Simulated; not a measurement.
# Monolayer Bi2Se3 in a field along the normal: induced dipole (PBEsol)

A gate puts a field across monolayer Bi2Se3. How large is the induced dipole, and what happens to the gap?

All values are computed: unnamed code, PBEsol, plane waves, no spin–orbit coupling; sawtooth field with a dipole correction, atoms held at their zero-field places, cell area 14.86 Å². The field is the one in the vacuum. Energy changes count from the zero-field run.

```
field (V/Å)  dipole (e·Å)  energy change (meV)  gap on the path (eV)
       0.05         0.036                 -0.9                  0.72
        0.1             ?                    ?                     ?
        0.2         0.144                -14.4                  0.72
        0.3         0.216                -32.4                  0.72
        0.4         0.288                -57.5                  0.72
```

**Fit.** A least-squares line through the shown values, as rounded, is dipole = 0.000 + 0.72 × field (V/Å); it misses them by 0.000 e·Å at most. The fit misses the rows by 0.000 e·Å on average, and their plain mean by 0.081 e·Å, so the fit does better. The slope is the electronic polarisability of the cell, α = 0.72 e·Å²/V. It also sets the energy, −αF²/2 for a sheet without a dipole of its own: -57.6 meV at 0.4 V/Å. From the weakest to the strongest field the gap on the path changes by +0.00 eV.

**The withheld row.** The prediction is 0.000 + 0.72 × (0.1) = 0.072 e·Å. The run gave dipole 0.072 e·Å, energy change -3.6 meV, gap on the path 0.72 eV. The miss in dipole is +0.000 e·Å, within the scatter of the fitted rows. The mean of the shown rows would have missed by -0.099 e·Å.

Ions don't move, so the lattice part of the screening is missing; semilocal functionals overestimate polarisabilities somewhat.

Wall times in the study that this comes from, which may hold more runs than are used here (Bi2Se3, 5 atoms, k-mesh 6×6×1, cutoff 420 eV), all on 4 threads of Arm Neoverse V2, shared host:

| run | level | runs | wall time |
| --- | --- | --- | --- |
| relaxation of atoms | PBEsol+D3(BJ) | 1 | 4.4 s |
| SCF, states at listed k-points and DOS | PBEsol | 1 | 9.4 s |
| SCF and bands | PBEsol | 5 | 21 to 22 s each |

[Logs are printed without paths, hosts, clocks, repeated set-up lines and the standing remarks that a program may print on its own settings, such as how far it seeks lower states.]
